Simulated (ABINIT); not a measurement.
## ZnSe (Stilleite): G0W0 in ABINIT against the wavefunction cutoff in GW

Aim: move the wavefunction cutoff in GW of a G0W0 run on ZnSe (Stilleite) over a wide range.

Calculated with ABINIT 10.8.3; PBE and many-body steps on it, plane waves.

**1. The starting structure**

It takes space group F-43m (No. 216, cubic). The conventional cell has a = 5.668 Å, b = 5.668 Å, c = 5.668 Å, α = 90.00°, β = 90.00°, γ = 90.00°. Nearest to Zn lie 4 Se at 2.45 Å. Nearest to Se lie 4 Zn at 2.45 Å. Farther neighbours and most contacts between anions are not listed.

The cell and positions come from the Crystallography Open Database and are kept as given unless a step says otherwise.

**2. Screening, 4×4×4 mesh, 91 bands, screening to 163.3 eV**

This step: ABINIT 10.8.3; RPA screening on PBE, plane waves, norm-conserving pseudopotentials.

The RPA dielectric matrix is built and inverted for each q.

The input, run.abi:

```
acell 3*1.0 Angstrom
rprim 
  -0.000000000000 2.833800000000 2.833800000000
  2.833800000000 0.000000000000 2.833800000000
  2.833800000000 2.833800000000 -0.000000000000
ntypat 2
znucl 30 34
natom 2
typat 1 2
xred 
  0.000000000000 0.000000000000 0.000000000000
  0.250000000000 0.250000000000 0.250000000000
pp_dirpath "pseudos"
pseudos "Zn.upf, Se.upf"
ecut 39
ngkpt 4 4 4
nshiftk 1
shiftk 0 0 0
kptopt 1
chksymbreak 0
istwfk *1
occopt 1
irdwfk 1
optdriver 3
nband 91
ecuteps 6
inclvkb 2
awtr 1
symchi 1
ecutwfn 11.7
indata_prefix "in"
outdata_prefix "out"
tmpdata_prefix "tmp"
```

Started as:

```bash
$ OMP_NUM_THREADS=1 mpirun -n 8 abinit run.abi > log
```

What it wrote:

```text
.Version 10.8.3 of ABINIT. v10.8.2 released Aug 2026.

 Symmetries : space group F-4 3 m (#216); Bravais cF (face-center cubic)
[... echo of the input left out ...]
== DATASET  1 ==================================================================
-   mpi_nproc: 8, omp_nthreads: 1 (-1 if OMP is not activated)

--- !DatasetInfo
iteration_state: {dtset: 1, }
dimensions: {natom: 2, nkpt: 8, mband: 91, nsppol: 1, nspinor: 1, nspden: 1, mpw: 604, }
cutoff_energies: {ecut:  11.7, pawecutdg:  -1.0, }
electrons: {nelect:   3.60000000E+01, charge:   0.00000000E+00, occopt:   1.00000000E+00, tsmear:   1.00000000E-02, }

 SCREENING: Calculation of the susceptibility and dielectric matrices

 Based on a program developped by R.W. Godby, V. Olevano, G. Onida, and L. Reining.
 Incorporated in ABINIT by V. Olevano, G.-M. Rignanese, and M. Torrent.
.Using double precision arithmetic ; gwpc =  8

[... cell and pseudopotentials left out ...]
--------------------------------------------------------------------------------

 ==== K-mesh for the wavefunctions ====
 Number of points in the irreducible wedge :     8
[... list of points left out ...]
 Together with 24 symmetry operations and time-reversal symmetry
 yields    64 points in the full Brillouin Zone.

 ==== Q-mesh for the screening function ====
 Number of points in the irreducible wedge :     8
[... list of points left out ...]
 Together with 24 symmetry operations and time-reversal symmetry
 yields    64 points in the full Brillouin Zone.

 setmesh: FFT mesh size selected  =    20x   20x   20
          total number of points  =         8000

 vcoul_init : cutoff-mode = AUXILIARY_FUNCTION
 q-points for optical limit:   1
     1)      0.000010    0.000020    0.000030

- screening: taking advantage of time-reversal symmetry
- Maximum band index for partially occupied states nbvw = 18
- Remaining bands to be divided among processors   nbcw = 73
- Number of bands treated by each node ~9

 Number of electrons calculated from density =   33.0288; Expected =   36.0000
 average of density, n =  0.107537
 r_s =    1.3045
 omega_plasma =   31.6326 [eV]

 calculating chi0 at frequencies [eV] :
  1    0.000000E+00    0.000000E+00
  2    0.000000E+00    3.163262E+01

--------------------------------------------------------------------------------
  q-point number  1        q = ( 0.000000, 0.000000, 0.000000) [r.l.u.]
--------------------------------------------------------------------------------
[... chi0 elements left out ...]
 For q-point:  0.000010 0.000020 0.000030
  dielectric constant =  14.0731
  dielectric constant without local fields =  15.0725

  Average fulfillment of the sum rule on Im[epsilon] for q-point    1 :     42.61  [%]
[... wings left out ...]
  q-point number  2        q = ( 0.250000, 0.000000, 0.000000) [r.l.u.]
--------------------------------------------------------------------------------
[... chi0 elements left out ...]
  Average fulfillment of the sum rule on Im[epsilon] for q-point    2 :    109.72  [%]

 [... 6 further q-points ...]
```

Run time: 6 s. Hardware: 8 MPI ranks of Intel Xeon Platinum 8488C (Sapphire Rapids), shared host; peak memory 0.81 GiB.

Numbers from this step:

- ε∞ with local fields, on this mesh, along the program's q direction: 14.07
- the same without local fields: 15.07
- plasma frequency: 31.63 eV
- plane waves in the screening matrix: 181

Local fields lower ε∞ by 7 %. On a Γ-centred mesh this coarse the value itself is usually too large, while a short band sum pulls it down.

**3. 11.7 Ha**

This step: G0W0 on PBE, plane waves, norm-conserving pseudopotentials.

run.abi, as its differences from that of step 2:

```diff
@@ -23,8 +23,15 @@
 irdwfk 1
-optdriver 3
+optdriver 4
 nband 91
+gwcalctyp 0
+ecutsigx 11.7
+symsigma 1
+nkptgw 1
+kptgw 
+  0.0000000000 0.0000000000 0.0000000000
+bdgw 
+  16 22
 ecuteps 6
-inclvkb 2
-awtr 1
-symchi 1
+irdscr 1
+ppmodel 1
 ecutwfn 11.7
```

What it wrote:

```text
.Version 10.8.3 of ABINIT. v10.8.2 released Aug 2026.

 Symmetries : space group F-4 3 m (#216); Bravais cF (face-center cubic)
[... echo of the input left out ...]
== DATASET  1 ==================================================================
-   mpi_nproc: 8, omp_nthreads: 1 (-1 if OMP is not activated)

--- !DatasetInfo
iteration_state: {dtset: 1, }
dimensions: {natom: 2, nkpt: 8, mband: 91, nsppol: 1, nspinor: 1, nspden: 1, mpw: 604, }
cutoff_energies: {ecut:  11.7, pawecutdg:  -1.0, }
electrons: {nelect:   3.60000000E+01, charge:   0.00000000E+00, occopt:   1.00000000E+00, tsmear:   1.00000000E-02, }

 SIGMA: Calculation of the GW corrections

 Based on a program developped by R.W. Godby, V. Olevano, G. Onida, and L. Reining.
 Incorporated in ABINIT by V. Olevano, G.-M. Rignanese, and M. Torrent.
.Using double precision arithmetic ; gwpc =  8

[... cell and pseudopotentials left out ...]
--------------------------------------------------------------------------------

 ==== K-mesh for the wavefunctions ====
 Number of points in the irreducible wedge :     8
[... list of points left out ...]
 Together with 24 symmetry operations and time-reversal symmetry
 yields    64 points in the full Brillouin Zone.

 ==== Q-mesh for screening function ====
 Number of points in the irreducible wedge :     8
[... list of points left out ...]
 Together with 24 symmetry operations and time-reversal symmetry
 yields    64 points in the full Brillouin Zone.

 vcoul_init : cutoff-mode = AUXILIARY_FUNCTION
 q-points for optical limit:   1
     1)      0.000010    0.000020    0.000030
 setmesh: FFT mesh size selected  =    24x   24x   24
          total number of points  =        13824

 Number of electrons calculated from density =   33.0288; Expected =   36.0000
 average of density, n =  0.107537
 r_s =    1.3045
 omega_plasma =   31.6326 [eV]

 === KS Band Gaps ===
  >>>> For spin  1
   Minimum direct gap =   1.2881 [eV], located at k-point      :   0.0000  0.0000  0.0000
   Fundamental gap    =   1.2881 [eV], Top of valence bands at :   0.0000  0.0000  0.0000
                                       Bottom of conduction at :   0.0000  0.0000  0.0000
 SIGMA fundamental parameters:
 PLASMON POLE MODEL  1
 number of plane-waves for SigmaX                  561
 number of plane-waves for SigmaC and W            181
 number of plane-waves for wavefunctions           561
 number of bands                                    91
 number of independent spin polarizations            1
 number of spinorial components                      1
 number of k-points in IBZ                           8
 number of q-points in IBZ                           8
 number of symmetry operations                      24
 number of k-points in BZ                           64
 number of q-points in BZ                           64
 number of frequencies for dSigma/dE                 9
 frequency step for dSigma/dE [eV]                0.25
 number of omega for Sigma on real axis              0
 max omega for Sigma on real axis  [eV]           0.00
 zcut for avoiding poles [eV]                     0.10

 EPSILON^-1 parameters (SCR file):
 dimension of the eps^-1 matrix on file            181
 dimension of the eps^-1 matrix used               181
 number of plane-waves for wavefunctions           561
 number of bands                                    91
 number of q-points in IBZ                           8
 number of frequencies                               2
 number of real frequencies                          1
 number of imag frequencies                          1

 matrix elements of self-energy operator (all in [eV])

 Perturbative Calculation

--- !SelfEnergy_ee
iteration_state: {dtset: 1, }
kpoint     : [   0.000,    0.000,    0.000, ]
spin       : 1
KS_gap     :    1.288
QP_gap     :    2.354
Delta_QP_KS:    1.066
data: !SigmaeeData |
     Band     E0 <VxcDFT>   SigX SigC(E0)      Z dSigC/dE  Sig(E)    E-E0       E
       16   3.405 -15.652 -18.360   2.171   0.810  -0.235 -16.087  -0.435   2.970
       17   3.405 -15.652 -18.360   2.171   0.810  -0.235 -16.087  -0.435   2.970
       18   3.405 -15.652 -18.360   2.171   0.810  -0.235 -16.087  -0.435   2.970
       19   4.693 -13.024  -8.651  -3.603   0.819  -0.221 -12.393   0.631   5.324
       20   9.220 -10.104  -5.165  -4.165   0.822  -0.216  -9.468   0.635   9.855
       21   9.220 -10.104  -5.165  -4.165   0.822  -0.216  -9.468   0.635   9.855
       22   9.220 -10.104  -5.165  -4.165   0.822  -0.216  -9.468   0.635   9.855

== END DATASET(S) ==============================================================
================================================================================

 -outvars: echo values of variables after computation  --------
           etotal      0.0000000000E+00
            nband          91
             nkpt           8
          spgroup         216
 [... the other variables as echoed above ...]

 Calculation completed.
```

Wall time 3 s (8 MPI ranks); peak memory 0.11 GiB.

Numbers from this step:

| Quantity | Value |
| --- | --- |
| G0W0 gap on the points computed | 2.354 eV |
| starting gap on the mesh | 1.288 eV |
| k of the valence top | 0, 0, 0 |
| k of the conduction bottom | 0, 0, 0 |
| Z at the valence top | 0.81 |
| Z at the conduction bottom | 0.819 |
| least direct G0W0 gap on the computed points | 2.354 eV |

**4. Screening, 4×4×4 mesh, 91 bands, screening to 163.3 eV**

This step: RPA screening on PBE, plane waves, norm-conserving pseudopotentials.

run.abi, as its differences from that of step 3:

```diff
@@ -23,16 +23,9 @@
 irdwfk 1
-optdriver 4
+optdriver 3
 nband 91
-gwcalctyp 0
-ecutsigx 11.7
-symsigma 1
-nkptgw 1
-kptgw 
-  0.0000000000 0.0000000000 0.0000000000
-bdgw 
-  16 22
 ecuteps 6
-irdscr 1
-ppmodel 1
-ecutwfn 11.7
+inclvkb 2
+awtr 1
+symchi 1
+ecutwfn 19.5
 indata_prefix "in"
```

What it wrote:

```text
.Version 10.8.3 of ABINIT. v10.8.2 released Aug 2026.

 Symmetries : space group F-4 3 m (#216); Bravais cF (face-center cubic)
[... echo of the input left out ...]
== DATASET  1 ==================================================================
-   mpi_nproc: 8, omp_nthreads: 1 (-1 if OMP is not activated)

--- !DatasetInfo
iteration_state: {dtset: 1, }
dimensions: {natom: 2, nkpt: 8, mband: 91, nsppol: 1, nspinor: 1, nspden: 1, mpw: 1283, }
cutoff_energies: {ecut:  19.5, pawecutdg:  -1.0, }
electrons: {nelect:   3.60000000E+01, charge:   0.00000000E+00, occopt:   1.00000000E+00, tsmear:   1.00000000E-02, }

 SCREENING: Calculation of the susceptibility and dielectric matrices

 Based on a program developped by R.W. Godby, V. Olevano, G. Onida, and L. Reining.
 Incorporated in ABINIT by V. Olevano, G.-M. Rignanese, and M. Torrent.
.Using double precision arithmetic ; gwpc =  8

[... cell and pseudopotentials left out ...]
--------------------------------------------------------------------------------

 ==== K-mesh for the wavefunctions ====
 Number of points in the irreducible wedge :     8
[... list of points left out ...]
 Together with 24 symmetry operations and time-reversal symmetry
 yields    64 points in the full Brillouin Zone.

 ==== Q-mesh for the screening function ====
 Number of points in the irreducible wedge :     8
[... list of points left out ...]
 Together with 24 symmetry operations and time-reversal symmetry
 yields    64 points in the full Brillouin Zone.

 setmesh: FFT mesh size selected  =    24x   24x   24
          total number of points  =        13824

 vcoul_init : cutoff-mode = AUXILIARY_FUNCTION
 q-points for optical limit:   1
     1)      0.000010    0.000020    0.000030

- screening: taking advantage of time-reversal symmetry
- Maximum band index for partially occupied states nbvw = 18
- Remaining bands to be divided among processors   nbcw = 73
- Number of bands treated by each node ~9

 Number of electrons calculated from density =   35.7434; Expected =   36.0000
 average of density, n =  0.116376
 r_s =    1.2706
 omega_plasma =   32.9069 [eV]

 calculating chi0 at frequencies [eV] :
  1    0.000000E+00    0.000000E+00
  2    0.000000E+00    3.290686E+01

--------------------------------------------------------------------------------
  q-point number  1        q = ( 0.000000, 0.000000, 0.000000) [r.l.u.]
--------------------------------------------------------------------------------
[... chi0 elements left out ...]
 For q-point:  0.000010 0.000020 0.000030
  dielectric constant =  14.1601
  dielectric constant without local fields =  15.1693

  Average fulfillment of the sum rule on Im[epsilon] for q-point    1 :     39.43  [%]
[... wings left out ...]
  q-point number  2        q = ( 0.250000, 0.000000, 0.000000) [r.l.u.]
--------------------------------------------------------------------------------
[... chi0 elements left out ...]
  Average fulfillment of the sum rule on Im[epsilon] for q-point    2 :     49.73  [%]

 [... 6 further q-points ...]
```

Run time: 12 s. Hardware: 8 MPI ranks; peak memory 1 GiB.

Numbers from this step:

```
ε∞ with local fields, on this mesh, along the program's q direction : 14.16
the same without local fields                                       : 15.17
plasma frequency                                                    : 32.91 eV
plane waves in the screening matrix                                 : 181
```

**5. 19.5 Ha**

The self-energy is evaluated for the states that the input lists, and the levels follow from it, in one-shot runs by the linearised quasiparticle equation.

This step: G0W0 on PBE, plane waves, norm-conserving pseudopotentials.

run.abi, as its differences from that of step 4:

```diff
@@ -23,8 +23,15 @@
 irdwfk 1
-optdriver 3
+optdriver 4
 nband 91
+gwcalctyp 0
+ecutsigx 19.5
+symsigma 1
+nkptgw 1
+kptgw 
+  0.0000000000 0.0000000000 0.0000000000
+bdgw 
+  16 22
 ecuteps 6
-inclvkb 2
-awtr 1
-symchi 1
+irdscr 1
+ppmodel 1
 ecutwfn 19.5
```

What it wrote:

```text
.Version 10.8.3 of ABINIT. v10.8.2 released Aug 2026.

 Symmetries : space group F-4 3 m (#216); Bravais cF (face-center cubic)
[... echo of the input left out ...]
== DATASET  1 ==================================================================
-   mpi_nproc: 8, omp_nthreads: 1 (-1 if OMP is not activated)

--- !DatasetInfo
iteration_state: {dtset: 1, }
dimensions: {natom: 2, nkpt: 8, mband: 91, nsppol: 1, nspinor: 1, nspden: 1, mpw: 1283, }
cutoff_energies: {ecut:  19.5, pawecutdg:  -1.0, }
electrons: {nelect:   3.60000000E+01, charge:   0.00000000E+00, occopt:   1.00000000E+00, tsmear:   1.00000000E-02, }

 SIGMA: Calculation of the GW corrections

 Based on a program developped by R.W. Godby, V. Olevano, G. Onida, and L. Reining.
 Incorporated in ABINIT by V. Olevano, G.-M. Rignanese, and M. Torrent.
.Using double precision arithmetic ; gwpc =  8

[... cell and pseudopotentials left out ...]
--------------------------------------------------------------------------------

 ==== K-mesh for the wavefunctions ====
 Number of points in the irreducible wedge :     8
[... list of points left out ...]
 Together with 24 symmetry operations and time-reversal symmetry
 yields    64 points in the full Brillouin Zone.

 ==== Q-mesh for screening function ====
 Number of points in the irreducible wedge :     8
[... list of points left out ...]
 Together with 24 symmetry operations and time-reversal symmetry
 yields    64 points in the full Brillouin Zone.

 vcoul_init : cutoff-mode = AUXILIARY_FUNCTION
 q-points for optical limit:   1
     1)      0.000010    0.000020    0.000030
 setmesh: FFT mesh size selected  =    30x   30x   30
          total number of points  =        27000

 Number of electrons calculated from density =   35.7434; Expected =   36.0000
[...]
number of q-points in BZ                           64
 number of frequencies for dSigma/dE                 9
 frequency step for dSigma/dE [eV]                0.25
 number of omega for Sigma on real axis              0
 max omega for Sigma on real axis  [eV]           0.00
 zcut for avoiding poles [eV]                     0.10

 EPSILON^-1 parameters (SCR file):
 dimension of the eps^-1 matrix on file            181
 dimension of the eps^-1 matrix used               181
 number of plane-waves for wavefunctions          1243
 number of bands                                    91
 number of q-points in IBZ                           8
 number of frequencies                               2
 number of real frequencies                          1
 number of imag frequencies                          1

 matrix elements of self-energy operator (all in [eV])

 Perturbative Calculation

--- !SelfEnergy_ee
iteration_state: {dtset: 1, }
kpoint     : [   0.000,    0.000,    0.000, ]
spin       : 1
KS_gap     :    1.288
QP_gap     :    2.430
Delta_QP_KS:    1.142
data: !SigmaeeData |
     Band     E0 <VxcDFT>   SigX SigC(E0)      Z dSigC/dE  Sig(E)    E-E0       E
       16   3.405 -16.465 -20.014   2.361   0.800  -0.251 -17.415  -0.949   2.456
       17   3.405 -16.465 -20.014   2.361   0.800  -0.251 -17.415  -0.949   2.456
       18   3.405 -16.465 -20.014   2.361   0.800  -0.251 -17.415  -0.949   2.456
       19   4.693 -12.671  -8.798  -3.637   0.816  -0.226 -12.478   0.193   4.886
       20   9.220 -10.742  -5.718  -4.259   0.814  -0.228 -10.119   0.623   9.843
       21   9.220 -10.742  -5.718  -4.259   0.814  -0.228 -10.119   0.623   9.843
       22   9.220 -10.742  -5.718  -4.259   0.814  -0.228 -10.119   0.623   9.843

== END DATASET(S) ==============================================================
================================================================================

 -outvars: echo values of variables after computation  --------
           etotal      0.0000000000E+00
            nband          91
             nkpt           8
          spgroup         216
 [... the other variables as echoed above ...]

 Calculation completed.
```

The job ended after 3.3 s (8 MPI ranks; peak memory 0.9 GiB; 25 s of CPU time).

Numbers from this step:

```yaml
g0w0_gap_on_the_points_computed: 2.43 eV
starting_gap_on_the_mesh: 1.288 eV
k_of_the_valence_top: 0, 0, 0
k_of_the_conduction_bottom: 0, 0, 0
z_at_the_valence_top: 0.8
z_at_the_conduction_bottom: 0.816
least_direct_g0w0_gap_on_the_computed_points: 2.43 eV
```

The gap on the mesh goes from 1.29 eV to 2.43 eV, a correction of +1.14 eV.

(Part 1 of 2 ends here.)

[Paths, hosts, dates, memory and timing lines, banners, echoed tables and standing remarks are left out of the program output.]

[Logs are printed without paths, hosts, clocks, repeated set-up lines and the standing remarks that a program may print on its own settings, such as how far it seeks lower states.]

[Runs of the session that timed out or met a known fault of the program may be left out.]

[Hosts, paths, dates, database ids (printed as entryN), source tags and the programs' standing remarks are cut or masked in the printed files.]

[G0W0 gaps are taken among the corrected bands and points alone; a level outside them can change the order at an edge.]

[Where the unnamed code stands beside ABINIT at settings called matched, ABINIT's density can come from a denser mesh and the files from another edition; pairs whose starting gaps differed by over 0.03 eV were left out, so agreement reads better than it is.]
